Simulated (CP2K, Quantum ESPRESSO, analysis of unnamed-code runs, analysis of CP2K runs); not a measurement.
# Levels of H_i (on a bond, by Cl) in AgCl (Fm-3m), rung by rung (CP2K), part 2 of 3

Question: at which Fermi levels does H_i (on a bond, by Cl) in AgCl (Fm-3m) change its charge, and how much of the answer depends on the basis and the functional? The model is a cell of 64 host atoms with 1 H put in.

CP2K 2026.2; CP2K Gaussian and plane waves DFT, PBEsol, SR-DZVP basis, GTH potentials; charged supercells in a uniform background, point-charge correction with alignment at far sites; energies and band edges count from a defect-free reference that was run again at each level.

So far. Step 2 (Band edges): The gap at this level is 0.65 eV.

### 3. Relaxing each charge state (continued)

Level of this step: CP2K Gaussian and plane waves DFT, PBEsol, SR-DZVP basis, GTH potentials; relaxation of all atoms of a defect supercell (CP2K).

The steps of the relaxation (22 of 48):

```
step  energy less that of the first step (eV)
   0                                   0.0000
   2                                  -0.3624
   4                                  -0.3832
   7                                  -0.3888
   9                                  -0.3912
  11                                  -0.3940
  13                                  -0.3977
  16                                  -0.4077
  18                                  -0.4200
  20                                  -0.4340
  22                                  -0.4429
  25                                  -0.4516
  27                                  -0.4571
  29                                  -0.4634
  31                                  -0.4710
  34                                  -0.4857
  36                                  -0.4992
  38                                  -0.5142
  40                                  -0.5302
  43                                  -0.5491
  45                                  -0.5582
  47                                  -0.5628
```

The atoms that moved most (Å):

```
atom      dx      dy      dz  length
Ag12   0.548  -0.694   0.384   0.964
 Ag3  -0.429   0.684  -0.512   0.956
Cl15  -0.510   0.091  -0.626   0.813
 Cl8   0.267   0.276   0.513   0.640
Ag28   0.113   0.521   0.092   0.541
 Cl5  -0.325  -0.108  -0.354   0.492
 Ag9  -0.383  -0.053  -0.247   0.459
Cl45  -0.302  -0.043  -0.282   0.416
```

Neighbours of H65 at the end:

```
atom  distance (Å)
Cl31         1.377
Ag28         1.967
Cl32         2.894
Cl62         2.902
Cl30         3.012
Ag27         3.074
Cl24         3.091
Ag57         3.095
```

Energies on the run's own zero. States near gap, by row:

```
spin  k  band  energy (eV)  filled by count
  up  0   285        3.637                1
  up  0   286        3.647                1
  up  0   287        3.658                1
  up  0   288        3.668                1
  up  0   289        4.276                1
  up  0   290        5.801                0
  up  0   291         6.01                0
  up  0   292         6.12                0
  up  0   293        6.416                0
down  0   284        3.635                1
down  0   285        3.642                1
down  0   286        3.651                1
down  0   287        3.662                1
down  0   288        3.674                1
down  0   289        4.309                0
down  0   290        5.824                0
down  0   291        6.033                0
down  0   292        6.141                0
```

The states that were run, at the zone centre alone, on 1 thread of Arm Neoverse V2, shared host:

```
charge  moment (μB)    outcome  structures computed  largest displacement of a host atom from its site (Å)  lowest empty less highest filled level (eV)
    −1            0  converged                   12                                                   0.37                                         1.17
    +1            0  converged                   26                                                   0.49                                         0.68
     0            1  converged                   48                                                   0.98                                         0.03
```

Against the host's sites the lattice moves most at charge 0 (0.98 Å); the smallest move among the states is 0.37 Å.

### 4. Corrections and levels

A charged cell interacts with its images and the background. The point-charge term, screened by the static dielectric constant, takes that out, and the potential far from the defect is aligned with the host's. Chemical potentials: Ag (fcc), Cl (Cl2 molecule) and H (H2 molecule), run alike.

By state, in eV; the first energy still holds the atoms taken out or put in:

```
charge  moment (μB)  energy over the host, electrons at the valence top  point-charge term  potential shift at far sites  its spread  correction
    −1            0                                             -14.012              0.146                         0.096       0.059       0.050
     0            1                                             -14.781              0.000                             -           -       0.000
    +1            0                                             -15.349              0.146                        -0.068       0.097       0.078
```

Potentials at atomic sites for charge −1, some of the atoms; distances and the model charge refer to the site on which the defect was built:

```
atom  distance from that site (Å)  potential less the host's (eV)  point-charge model (eV)
Cl31                        1.402                          -1.166                    0.526
Ag19                        3.150                          -0.070                    0.088
Cl21                        4.111                           0.064                    0.013
Ag26                        4.245                           0.078                    0.005
Ag41                        5.056                           0.015                   -0.023
Cl23                        5.666                          -0.113                   -0.017
Ag60                        5.725                           0.042                   -0.019
Cl56                        6.315                           0.046                   -0.042
 Ag4                        6.854                           0.075                   -0.053
 Cl6                        7.411                           0.054                   -0.066
Cl55                        7.912                          -0.017                   -0.063
```

Over the charge states the far sites scatter by a standard deviation of up to 0.10 eV about the model once its mean shift is taken off, which is the uncertainty of the alignment.

Limit set by the element alone; other compounds of these elements are not counted. Chemical potentials from the elements' reference states: Ag 0.00 eV, Cl -0.94 eV, H 0.00 eV. Formation energies (Ag-rich), with the Fermi level at the valence top and at the conduction bottom (gap 0.65 eV):

```
charge  at valence top (eV)  at conduction bottom (eV)  correction included (eV)
    +1                 0.26                       0.90                      0.08
     0                 0.75                       0.75                      0.00
    −1                 1.56                       0.92                      0.05
```

```
Fermi level (eV)  lowest formation energy (eV)
            0.00                          0.26
            0.06                          0.31
            0.12                          0.37
            0.18                          0.43
            0.24                          0.49
            0.29                          0.55
            0.35                          0.61
            0.41                          0.67
            0.47                          0.73
            0.53                          0.75
            0.59                          0.75
            0.65                          0.75
```

Limit set by the element alone; other compounds of these elements are not counted. Chemical potentials from the elements' reference states: Cl 0.00 eV, Ag -0.94 eV, H 0.00 eV. Formation energy by charge state (Cl-rich; gap 0.65 eV):

```
charge  at valence top (eV)  at conduction bottom (eV)  correction included (eV)
    +1                 0.26                       0.90                      0.08
     0                 0.75                       0.75                      0.00
    −1                 1.56                       0.92                      0.05
```

(Fermi level (eV), lowest formation energy (eV)): (0.00, 0.26), (0.06, 0.31), (0.12, 0.37), (0.18, 0.43), (0.24, 0.49), (0.29, 0.55), (0.35, 0.61), (0.41, 0.67), (0.47, 0.73), (0.53, 0.75), (0.59, 0.75), (0.65, 0.75)

So at this level: (+1/0) at 0.49 eV (0.57 without the correction) and (0/−1) at 0.82 eV (0.77 without the correction), in a gap of 0.65 eV. (0/−1) lies outside the gap, so the charge beyond is not the lowest at any Fermi level in the gap, within the error of the correction. Before or after the correction (+1/0) lies near a band edge or past it: the carrier may then sit in a band, where the correction doesn't apply, so this need not be the level of a bound state. At charge 0, 16 % of the majority spin lies within 4 Å of the centre, against 16 % for an even spread, which points to a carrier spread as in a band; the levels next to it are then no levels of a bound state. At the zone centre alone a defect band is sampled at one point, which in cells of this size can move these levels by tenths of an eV or more.

[end of part 2 of 3]

[Logs are printed without paths, hosts, clocks, repeated set-up lines and the standing remarks that a program may print on its own settings, such as how far it seeks lower states.]

[Hosts, paths, dates, database ids (printed as entryN), source tags and the programs' standing remarks are cut or masked in the printed files.]

[For some hosts the program warned that the k-mesh of the response run may be too coarse for force constants and the static dielectric constant; such warnings are not shown here.]

[Charge tables in the logs are Mulliken or Hirshfeld populations, whose sizes and signs can differ; where basis functions stand at a vacancy, SIESTA counts their charge against the missing atom's valence.]

[In relaxation paths of CP2K, step 0 can be the structure after the first move, since the trajectory file begins there, and the last row can be the final structure solved once more.]

[This study's Quantum ESPRESSO runs used version 7.5.]
